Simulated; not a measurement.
**Void in SrCl2 (90 atoms) in motion**

Aim: follow void in SrCl2 (90 atoms) for a short time with forces from DFT, then look at structure and electrons in the last frame.

Program: an electronic-structure code. Level of theory: Kohn-Sham DFT, PBE, PAW (set soft_2), plane waves. Results are calculated unless marked as measured.

## Step 1: The structure

The cell holds 90 atoms: 30 Sr and 60 Cl. Cell: a = 13.953 Å, b = 13.953 Å, c = 13.953 Å, α = 90.0°, β = 90.0°, γ = 90.0°. It derives from SrCl2 (fluorite-type), repeated 2×2×2. Fluorite-type SrCl2 (a = 6.977 Å), 2 x 2 x 2 conventional cells, the 2 Sr, 4 Cl nearest the centre removed; not relaxed, displaced by a Gaussian of 0.02 Å. Nearest the centre at fractional (0.528, 0.505, 0.531): Cl52 at 3.11 Å, Cl23 at 3.13 Å, Cl32 at 3.47 Å, Cl3 at 3.57 Å, Sr83 at 4.63 Å, Sr88 at 4.66 Å, Sr63 at 4.70 Å, Sr68 at 4.77 Å.

What the set-up can't give: The main run has no spin polarisation, so any moments at edges, vacancies or dangling bonds can't form in it. Sampling is at Γ alone, for a cell whose shortest periodic width is 14 Å.

## Step 2: Dynamics started at 600 K

A Nosé–Hoover thermostat steers the temperature while disturbing the dynamics little. The time step is 2.0 fs.

The input, input.yaml:

```yaml
crystal:
  lattice:
    - [13.9534, 0.0, 0.0]
    - [0.0, 13.9534, 0.0]
    - [0.0, 0.0, 13.9534]
  atoms:
    - { symbol: Sr, position: [0.00137, 0.99534, 0.9983] }
    - { symbol: Cl, position: [0.12465, 0.12642, 0.12249] }
    - { symbol: Cl, position: [0.37495, 0.37259, 0.37427] }
    - { symbol: Sr, position: [0.99994, 0.25148, 0.25045] }
    - { symbol: Cl, position: [0.123, 0.37742, 0.37611] }
    - { symbol: Cl, position: [0.3774, 0.12435, 0.12326] }
    - { symbol: Sr, position: [0.24826, 0.99838, 0.25195] }
    - { symbol: Cl, position: [0.37483, 0.12528, 0.37658] }
    - { symbol: Cl, position: [0.12157, 0.37435, 0.12774] }
    - { symbol: Sr, position: [0.25136, 0.25064, 0.00246] }
    - { symbol: Cl, position: [0.37436, 0.37694, 0.12767] }
    - { symbol: Cl, position: [0.12381, 0.12423, 0.37581] }
    - { symbol: Sr, position: [0.00156, 0.00054, 0.50197] }
    - { symbol: Cl, position: [0.12805, 0.12267, 0.62548] }
    - { symbol: Cl, position: [0.37626, 0.37388, 0.87316] }
    - { symbol: Sr, position: [0.00163, 0.25025, 0.748] }
    - { symbol: Cl, position: [0.12483, 0.37366, 0.8748] }
    - { symbol: Cl, position: [0.37459, 0.12569, 0.62568] }
    - { symbol: Sr, position: [0.25175, 0.99954, 0.75206] }
    - { symbol: Cl, position: [0.37506, 0.12412, 0.87661] }
    - { symbol: Cl, position: [0.12414, 0.37309, 0.62518] }
    - { symbol: Sr, position: [0.25125, 0.2507, 0.50067] }
    - { symbol: Cl, position: [0.37382, 0.37379, 0.62598] }
    - { symbol: Cl, position: [0.1281, 0.12486, 0.87559] }
    - { symbol: Sr, position: [0.00095, 0.50143, 0.00042] }
    - { symbol: Cl, position: [0.12475, 0.62261, 0.12372] }
    - { symbol: Cl, position: [0.37585, 0.87459, 0.37557] }
    - { symbol: Sr, position: [1.0e-05, 0.75043, 0.24912] }
    - { symbol: Cl, position: [0.12445, 0.87418, 0.37468] }
    - { symbol: Cl, position: [0.37558, 0.62399, 0.1253] }
    - { symbol: Sr, position: [0.24722, 0.49963, 0.25031] }
    - { symbol: Cl, position: [0.37415, 0.6248, 0.37597] }
    - { symbol: Cl, position: [0.12384, 0.87555, 0.12678] }
    - { symbol: Sr, position: [0.2533, 0.75015, 0.00077] }
    - { symbol: Cl, position: [0.37617, 0.87502, 0.12532] }
    - { symbol: Cl, position: [0.12449, 0.62473, 0.37342] }
    - { symbol: Sr, position: [5.0e-05, 0.50115, 0.50043] }
    - { symbol: Cl, position: [0.12511, 0.62542, 0.62413] }
    - { symbol: Cl, position: [0.37592, 0.87512, 0.87358] }
    - { symbol: Sr, position: [0.00111, 0.75098, 0.74951] }
    - { symbol: Cl, position: [0.12603, 0.87387, 0.8717] }
    - { symbol: Sr, position: [0.25192, 0.49932, 0.74837] }
    - { symbol: Cl, position: [0.3757, 0.62552, 0.87278] }
    - { symbol: Cl, position: [0.12586, 0.87444, 0.62382] }
    - { symbol: Sr, position: [0.25126, 0.74831, 0.50135] }
    - { symbol: Cl, position: [0.37417, 0.8761, 0.62666] }
    - { symbol: Cl, position: [0.12494, 0.62246, 0.87473] }
    - { symbol: Sr, position: [0.50134, 0.99831, 0.99984] }
    - { symbol: Cl, position: [0.62467, 0.12178, 0.12486] }
    - { symbol: Cl, position: [0.87452, 0.37212, 0.3765] }
    - { symbol: Sr, position: [0.49985, 0.25077, 0.2511] }
    - { symbol: Cl, position: [0.62374, 0.3746, 0.37719] }
    - { symbol: Cl, position: [0.87427, 0.12603, 0.12655] }
    - { symbol: Sr, position: [0.74772, 0.99852, 0.24843] }
    - { symbol: Cl, position: [0.87451, 0.12525, 0.37441] }
    - { symbol: Cl, position: [0.62213, 0.37384, 0.12478] }
    - { symbol: Sr, position: [0.74752, 0.25247, 0.99746] }
    - { symbol: Cl, position: [0.87487, 0.3756, 0.12637] }
    - { symbol: Cl, position: [0.62552, 0.12646, 0.37255] }
    - { symbol: Sr, position: [0.50176, 0.99933, 0.49781] }
    - { symbol: Cl, position: [0.6244, 0.12468, 0.62701] }
    - { symbol: Cl, position: [0.87497, 0.37409, 0.87222] }
    - { symbol: Sr, position: [0.50028, 0.25218, 0.75115] }
    - { symbol: Cl, position: [0.62612, 0.37788, 0.87463] }
    - { symbol: Cl, position: [0.87509, 0.12287, 0.6259] }
    - { symbol: Sr, position: [0.74809, 0.99716, 0.74976] }
    - { symbol: Cl, position: [0.87586, 0.12278, 0.87522] }
    - { symbol: Sr, position: [0.75214, 0.2492, 0.5006] }
    - { symbol: Cl, position: [0.87255, 0.37258, 0.6279] }
    - { symbol: Cl, position: [0.62611, 0.12741, 0.87568] }
    - { symbol: Sr, position: [0.49859, 0.49825, 0.00153] }
    - { symbol: Cl, position: [0.62693, 0.62552, 0.12477] }
    - { symbol: Cl, position: [0.87304, 0.87492, 0.37474] }
    - { symbol: Sr, position: [0.50073, 0.74868, 0.25] }
    - { symbol: Cl, position: [0.62424, 0.87759, 0.37593] }
    - { symbol: Cl, position: [0.8712, 0.62127, 0.12652] }
    - { symbol: Sr, position: [0.74935, 0.50211, 0.2471] }
    - { symbol: Cl, position: [0.87465, 0.62474, 0.37717] }
    - { symbol: Cl, position: [0.62523, 0.8755, 0.12593] }
    - { symbol: Sr, position: [0.74999, 0.74905, 0.99832] }
    - { symbol: Cl, position: [0.8751, 0.87451, 0.12412] }
    - { symbol: Cl, position: [0.87358, 0.87352, 0.87168] }
    - { symbol: Sr, position: [0.50104, 0.74997, 0.75301] }
    - { symbol: Cl, position: [0.62513, 0.87399, 0.87443] }
    - { symbol: Cl, position: [0.87414, 0.62318, 0.62514] }
    - { symbol: Cl, position: [0.87618, 0.62569, 0.87487] }
    - { symbol: Cl, position: [0.62605, 0.87504, 0.62574] }
    - { symbol: Sr, position: [0.7534, 0.75016, 0.50014] }
    - { symbol: Cl, position: [0.8736, 0.87224, 0.62558] }
    - { symbol: Cl, position: [0.62695, 0.6269, 0.87716] }
kpoints:
  mp_grid: { grid: [1, 1, 1] }
hamiltonian:
  xc: pbe
scf:
  occupations: { method: gaussian, width: 0.025 }
output:
  forces: true
md:
  timestep: 2.0
  n_steps: 40
  ensemble: nvt_nose_hoover
  temperature: 600
  initial_velocities: maxwell_boltzmann
  seed: 2729
```

Started as:

```bash
$ dft run input.yaml --threads 4 --pin off --max-ram 8192MiB --backend cpu --events-out ev --progress --plain --runs-dir out
```

Numbers of over 12 decimals in the logs are rounded to 6 here.

The program printed:

```text
Warning: md: disabling space-group detection — thermal motion breaks the input geometry's symmetry, so no spatial operation reduces the k-mesh or symmetrises the density; time reversal is kept, so that k and −k are solved as one point where they differ and the mesh holds both, and exact exchange and, on two spinor components, a DFT+U term hold to it where the run has them: [...]
Engine: dft, aarch64-unknown-linux-gnu
Pseudopotentials: kind: paw
Pseudopotential: Sr, paw, valence charge 10, recommended cutoff 420 eV (normal), Sr.paw
Pseudopotential: Cl, paw, valence charge 7, recommended cutoff 420 eV (normal), Cl.paw
[... 5 lines on functional and potentials left out ...]
Crystal: 90 atoms, lattice volume = 2716.690 Å³
Basis set: ecut = 420 eV, 52923 PW (Γ), exchange–correlation on 192×192×192 points (8 copies of the dense FFT grid, shifted against one another)
Bands: 450, of which v1, the nominal top of the filled ones, is band 360 counted from 1 (359 counted from 0)
Symmetry: 1 space group operations
k-points: 1
[... 5 lines on functional and potentials left out ...]
Initial density: superposition of atomic densities (neutral atoms: chi_scale 0, normalization atom), corrected by the library's trained network
Initial wavefunctions: pseudopotential atomic-orbital guess
Functional: x = pbe(κ = 0.804, μ = 0.219515), c = pbe(β = 0.066725)
SCF iter   1: F=—  HF=-171316.326865 eV  |F-HF|=—  |Δ(HF+E_count)|=         —  Δρ=9.54e-4  dr2=1.63e-1  ethr=1.77e-3  ⟨swp⟩=12.0  Hψ=2697  notcnv=0  defer=66
preconditioner: auto → Resta (q_TF=auto, 2.187 Å⁻¹)  ε∞=2.8  [insulator: Δε(μ)=2.298 eV  Ē_g=13.516 eV  σ=0.025 eV  W_gap=1.00  n_scr=460 (ndim 8)  ℏωp=18.3 eV  f_vac=0.129  D(μ)=0.00/eV (n_scr^D=0)  ε∞_Penn≈2.8]
SCF iter   2: F=—  HF=-171316.341425 eV  |F-HF|=—  |Δ(HF+E_count)|=   1.46e-2  Δρ=5.48e-4  dr2=4.67e-2  ethr=2.26e-5  ⟨swp⟩=3.0  Hψ=858  notcnv=0  defer=85
SCF iter   3: F=—  HF=-171316.343252 eV  |F-HF|=—  |Δ(HF+E_count)|=   1.83e-3  Δρ=2.65e-4  dr2=8.14e-3  ethr=6.48e-6  ⟨swp⟩=3.0  Hψ=705  notcnv=0  defer=85
SCF iter   4: F=—  HF=-171316.346907 eV  |F-HF|=—  |Δ(HF+E_count)|=   3.65e-3  Δρ=8.18e-5  dr2=4.79e-4  ethr=1.13e-6  ⟨swp⟩=3.0  Hψ=703  notcnv=0  defer=85
SCF iter   5: F=—  HF=-171316.347495 eV  |F-HF|=—  |Δ(HF+E_count)|=   5.89e-4  Δρ=2.58e-5  dr2=5.17e-5  ethr=6.65e-8  ⟨swp⟩=2.0  Hψ=730  notcnv=0  defer=85
SCF iter   6: F=—  HF=-171316.350461 eV  |F-HF|=—  |Δ(HF+E_count)|=   2.97e-3  Δρ=1.03e-5  dr2=5.42e-6  ethr=7.19e-9  ⟨swp⟩=2.0  Hψ=783  notcnv=0  defer=85
SCF iter   7: F=—  HF=-171316.350458 eV  |F-HF|=—  |Δ(HF+E_count)|=   3.01e-6  Δρ=2.80e-6  dr2=4.62e-7  ethr=7.53e-10  ⟨swp⟩=2.0  Hψ=695  notcnv=0  defer=85
SCF iter   8: F=-171316.350457 eV  HF=-171316.350458 eV  |F-HF|=4.20e-8  |Δ(HF+E_count)|=   4.82e-7  Δρ=1.12e-6  dr2=6.08e-8  ethr=1.25e-11  ⟨swp⟩=5.0  Hψ=1682  notcnv=0
SCF 1 converged in 8 iterations: F = -171316.350457 eV  dr2 = 6.08e-8
  greatest PAW one-centre occupation: 0.986 electrons in one spin orbital (limit 2), on the Sr atom at site 18 (counted from 0), in its partial waves of l = 0
md step     0: t =     0.00 fs  T =   600.0 K  F+E_penalty+E_count = -171316.35045747 eV  E_kin = 6.902484 eV  conserved = -171309.44797353 eV  (8 SCF iters)
[... from here on, the SCF cycles and remarks between the steps are left out ...]
md step     1: t =     2.00 fs  T =   596.5 K  F+E_penalty+E_count = -171316.30958116 eV  E_kin = 6.861662 eV  conserved = -171309.44792317 eV  (6 SCF iters)
md step     2: t =     4.00 fs  T =   590.9 K  F+E_penalty+E_count = -171316.24614709 eV  E_kin = 6.798321 eV  conserved = -171309.44786852 eV  (6 SCF iters)
md step     3: t =     6.00 fs  T =   583.6 K  F+E_penalty+E_count = -171316.16115212 eV  E_kin = 6.713509 eV  conserved = -171309.44780781 eV  (6 SCF iters)
md step     4: t =     8.00 fs  T =   574.4 K  F+E_penalty+E_count = -171316.05573674 eV  E_kin = 6.608428 eV  conserved = -171309.44774065 eV  (6 SCF iters)
md step     5: t =    10.00 fs  T =   563.7 K  F+E_penalty+E_count = -171315.93120083 eV  E_kin = 6.484459 eV  conserved = -171309.44766299 eV  (3 SCF iters)
md step     6: t =    12.00 fs  T =   551.4 K  F+E_penalty+E_count = -171315.78902657 eV  E_kin = 6.343167 eV  conserved = -171309.44757251 eV  (2 SCF iters)
md step     7: t =    14.00 fs  T =   537.7 K  F+E_penalty+E_count = -171315.63090723 eV  E_kin = 6.186334 eV  conserved = -171309.44746886 eV  (3 SCF iters)
md step     8: t =    16.00 fs  T =   522.9 K  F+E_penalty+E_count = -171315.45877894 eV  E_kin = 6.015989 eV  conserved = -171309.44734833 eV  (2 SCF iters)
md step     9: t =    18.00 fs  T =   507.2 K  F+E_penalty+E_count = -171315.27485263 eV  E_kin = 5.834433 eV  conserved = -171309.44720863 eV  (3 SCF iters)
md step    10: t =    20.00 fs  T =   490.6 K  F+E_penalty+E_count = -171315.08164189 eV  E_kin = 5.644261 eV  conserved = -171309.44704992 eV  (6 SCF iters)
md step    11: t =    22.00 fs  T =   473.6 K  F+E_penalty+E_count = -171314.88198167 eV  E_kin = 5.448385 eV  conserved = -171309.44686965 eV  (3 SCF iters)
md step    12: t =    24.00 fs  T =   456.4 K  F+E_penalty+E_count = -171314.67903195 eV  E_kin = 5.250033 eV  conserved = -171309.44666700 eV  (3 SCF iters)
md step    13: t =    26.00 fs  T =   439.2 K  F+E_penalty+E_count = -171314.47626082 eV  E_kin = 5.052723 eV  conserved = -171309.44644690 eV  (2 SCF iters)
md step    14: t =    28.00 fs  T =   422.5 K  F+E_penalty+E_count = -171314.27740086 eV  E_kin = 4.860230 eV  conserved = -171309.44621252 eV  (3 SCF iters)
md step    15: t =    30.00 fs  T =   406.5 K  F+E_penalty+E_count = -171314.08637478 eV  E_kin = 4.676509 eV  conserved = -171309.44596957 eV  (2 SCF iters)
md step    16: t =    32.00 fs  T =   391.6 K  F+E_penalty+E_count = -171313.90718772 eV  E_kin = 4.505590 eV  conserved = -171309.44572768 eV  (3 SCF iters)
md step    17: t =    34.00 fs  T =   378.2 K  F+E_penalty+E_count = -171313.74378700 eV  E_kin = 4.351440 eV  conserved = -171309.44549781 eV  (2 SCF iters)
md step    18: t =    36.00 fs  T =   366.6 K  F+E_penalty+E_count = -171313.59989449 eV  E_kin = 4.217805 eV  conserved = -171309.44529195 eV  (2 SCF iters)
md step    19: t =    38.00 fs  T =   357.1 K  F+E_penalty+E_count = -171313.47882051 eV  E_kin = 4.108026 eV  conserved = -171309.44512226 eV  (2 SCF iters)
md step    20: t =    40.00 fs  T =   349.9 K  F+E_penalty+E_count = -171313.38327339 eV  E_kin = 4.024853 eV  conserved = -171309.44500240 eV  (6 SCF iters)
md step    21: t =    42.00 fs  T =   345.1 K  F+E_penalty+E_count = -171313.31518196 eV  E_kin = 3.970280 eV  conserved = -171309.44494095 eV  (3 SCF iters)
md step    22: t =    44.00 fs  T =   343.0 K  F+E_penalty+E_count = -171313.27554938 eV  E_kin = 3.945392 eV  conserved = -171309.44494298 eV  (3 SCF iters)
md step    23: t =    46.00 fs  T =   343.4 K  F+E_penalty+E_count = -171313.26435645 eV  E_kin = 3.950273 eV  conserved = -171309.44501153 eV  (2 SCF iters)
[...]
md step    33: t =    66.00 fs  T =   438.2 K  F+E_penalty+E_count = -171314.09866517 eV  E_kin = 5.041024 eV  conserved = -171309.44731468 eV  (2 SCF iters)
md step    34: t =    68.00 fs  T =   448.9 K  F+E_penalty+E_count = -171314.18683408 eV  E_kin = 5.164702 eV  conserved = -171309.44745338 eV  (3 SCF iters)
md step    35: t =    70.00 fs  T =   458.6 K  F+E_penalty+E_count = -171314.26119669 eV  E_kin = 5.275831 eV  conserved = -171309.44754913 eV  (2 SCF iters)
md step    36: t =    72.00 fs  T =   467.0 K  F+E_penalty+E_count = -171314.31970973 eV  E_kin = 5.372093 eV  conserved = -171309.44760348 eV  (3 SCF iters)
md step    37: t =    74.00 fs  T =   473.9 K  F+E_penalty+E_count = -171314.36096750 eV  E_kin = 5.451787 eV  conserved = -171309.44761941 eV  (3 SCF iters)
md step    38: t =    76.00 fs  T =   479.3 K  F+E_penalty+E_count = -171314.38418046 eV  E_kin = 5.513824 eV  conserved = -171309.44759928 eV  (2 SCF iters)
md step    39: t =    78.00 fs  T =   483.1 K  F+E_penalty+E_count = -171314.38913771 eV  E_kin = 5.557699 eV  conserved = -171309.44754675 eV  (2 SCF iters)
md step    40: t =    80.00 fs  T =   485.3 K  F+E_penalty+E_count = -171314.37615764 eV  E_kin = 5.583448 eV  conserved = -171309.44746730 eV  (6 SCF iters)
SCF converged after 6 iterations
Free energy (F): -171314.376158 eV
Harris-Foulkes:  -171314.376158 eV  (|F-HF|=3.55e-9)
Internal energy: -171314.376158 eV  (E = F + TS)
E sigma→0 (E₀):  -171314.376158 eV
Fermi energy:    5.213550 eV
--- Per-component energies (eV) ---
  E_band       = -4854.307364
  E_kinetic    = 17078.623531
  E_local      = -41403.081477  (includes V_loc(G=0)·N_el)
  E_nonlocal   = 7767.760499
  E_hartree    = 12492.371930
  E_xc         = -11676.396178
  E_vxc        = -12245.772201  (∫ρ·V_xc dr)
  E_paw        = -120401.497311  (= ΣΔE_a)
  E_vpaw       = -1036.590711  (= ΣTr[D̂ρ^β])
  E_aug_tail   = 0.005356  (compensation charges beyond the density's cutoff)
  E_ewald      = -35172.162507
  E_smearing   = -0.000000  (= −TS)
  E_closure    = -0.000000  (closes the sum)
  Σ components = -171314.376158   (vs F -171314.376158, Δ=0.00e0)
--- Forces (eV/Å), atoms counted from 1 ---
  atom   1  Sr     0.55572894    -0.46716514     0.09346502
  atom   2  Cl    -0.14026161     0.17273365     0.01563616
  atom   3  Cl     0.55752822    -0.47931270     0.09873163
  atom   4  Sr     0.43867097     0.01997739     0.09406186
  atom   5  Cl     0.14630525    -0.17936730     0.09478998
  atom   6  Cl     0.00575345     0.67856217    -0.03544436
  atom   7  Sr     0.56033919     0.01673136    -0.16888397
  atom   8  Cl    -0.01749707     0.31066223     0.26847723
  atom   9  Cl     0.09014896    -0.27546854    -0.23996605
  atom  10  Sr     0.25373220    -0.39140901     0.39900610
  atom  11  Cl     0.03786123     0.31183143     0.49042033
  atom  12  Cl    -0.34624052     0.03520036    -0.11893828
  atom  13  Sr     0.30797548     0.33520726    -0.07844189
  atom  14  Cl     0.00466390     0.13092849    -0.28318414
[...]
atom  89  Cl     0.54334772     0.63132571     0.71632814
  atom  90  Cl     0.06665651     0.39071815    -0.02502672
  max |Σ_I F_I| component: 5.37e-5 eV/Å
--- MD trajectory: 40 steps, t = 0.0 → 80.0 fs ---
  final state: T = 485.3 K   F+E_penalty+E_count = -171314.37615764 eV   E_kin = 5.583448 eV
  conserved energy: peak-to-peak 3.033e-3 eV (3.370e-5 eV/atom) over 80.0 fs
```

Wall time 11 min (4 threads of Arm Neoverse V2, shared host); peak memory 3.5 GiB; 43 min of CPU time.

The column dr2 measures how far the density is from self-consistency, as an energy; F and HF (Harris–Foulkes) agree once it is small.

The program notes that it switched symmetry off.

The trajectory, sampled:

```
time (fs)  T (K)  potential (meV/atom)  conserved (meV/atom)
      0.0    600                   0.0                  0.00
      6.0    584                   2.1                  0.00
     10.0    564                   4.7                  0.00
     16.0    523                   9.9                  0.01
     22.0    474                  16.3                  0.01
     26.0    439                  20.8                  0.02
     32.0    392                  27.1                  0.02
     38.0    357                  31.9                  0.03
     42.0    345                  33.7                  0.03
     48.0    346                  34.1                  0.03
     54.0    368                  32.0                  0.02
     58.0    390                  29.8                  0.02
     64.0    427                  26.1                  0.01
     70.0    459                  23.2                  0.00
     74.0    474                  22.1                  0.00
     80.0    485                  21.9                  0.01
```

Mean square displacement from the first frame to the last: Sr 0.066 Å², Cl 0.097 Å².

Mean square displacement against time lag:

```csv
time lag (fs),Cl (Å²),Sr (Å²)
2.0,1.2e-4,5.5e-5
4.0,4.7e-4,2.2e-4
6.0,0.00105,4.9e-4
8.0,0.00184,8.7e-4
10.0,0.00284,0.00136
12.0,0.00403,0.00196
14.0,0.00541,0.00266
16.0,0.00696,0.00346
18.0,0.00867,0.00436
20.0,0.0105,0.00537
22.0,0.0125,0.00647
24.0,0.0146,0.00766
26.0,0.0169,0.00895
28.0,0.0192,0.0103
30.0,0.0216,0.0118
32.0,0.0241,0.0133
34.0,0.0266,0.0149
36.0,0.0292,0.0166
38.0,0.0319,0.0184
40.0,0.0346,0.0202
```

Over the second half of 80 fs the temperature averages 407 K, rising from about 346 to 478 K (means over the first and last quarter of that half). The conserved energy stays within 0.034 meV/atom, peak to peak. From first frame to last Cl has the largest mean square displacement, 0.097 Å² at the end; the farthest move is 0.77 Å. The mean temperature of 407 K lies well off the 600 K of the input, so the thermostat hasn't yet brought the run to equilibrium. The run spans 0.08 ps, too short for its means to be equilibrium values.

(Continued in part 2 of 2.)

[Logs are printed without paths, hosts, clocks, repeated set-up lines and the standing remarks that a program may print on its own settings, such as how far it seeks lower states.]

[Hosts, paths, dates, database ids (printed as entryN), source tags and the programs' standing remarks are cut or masked in the printed files.]
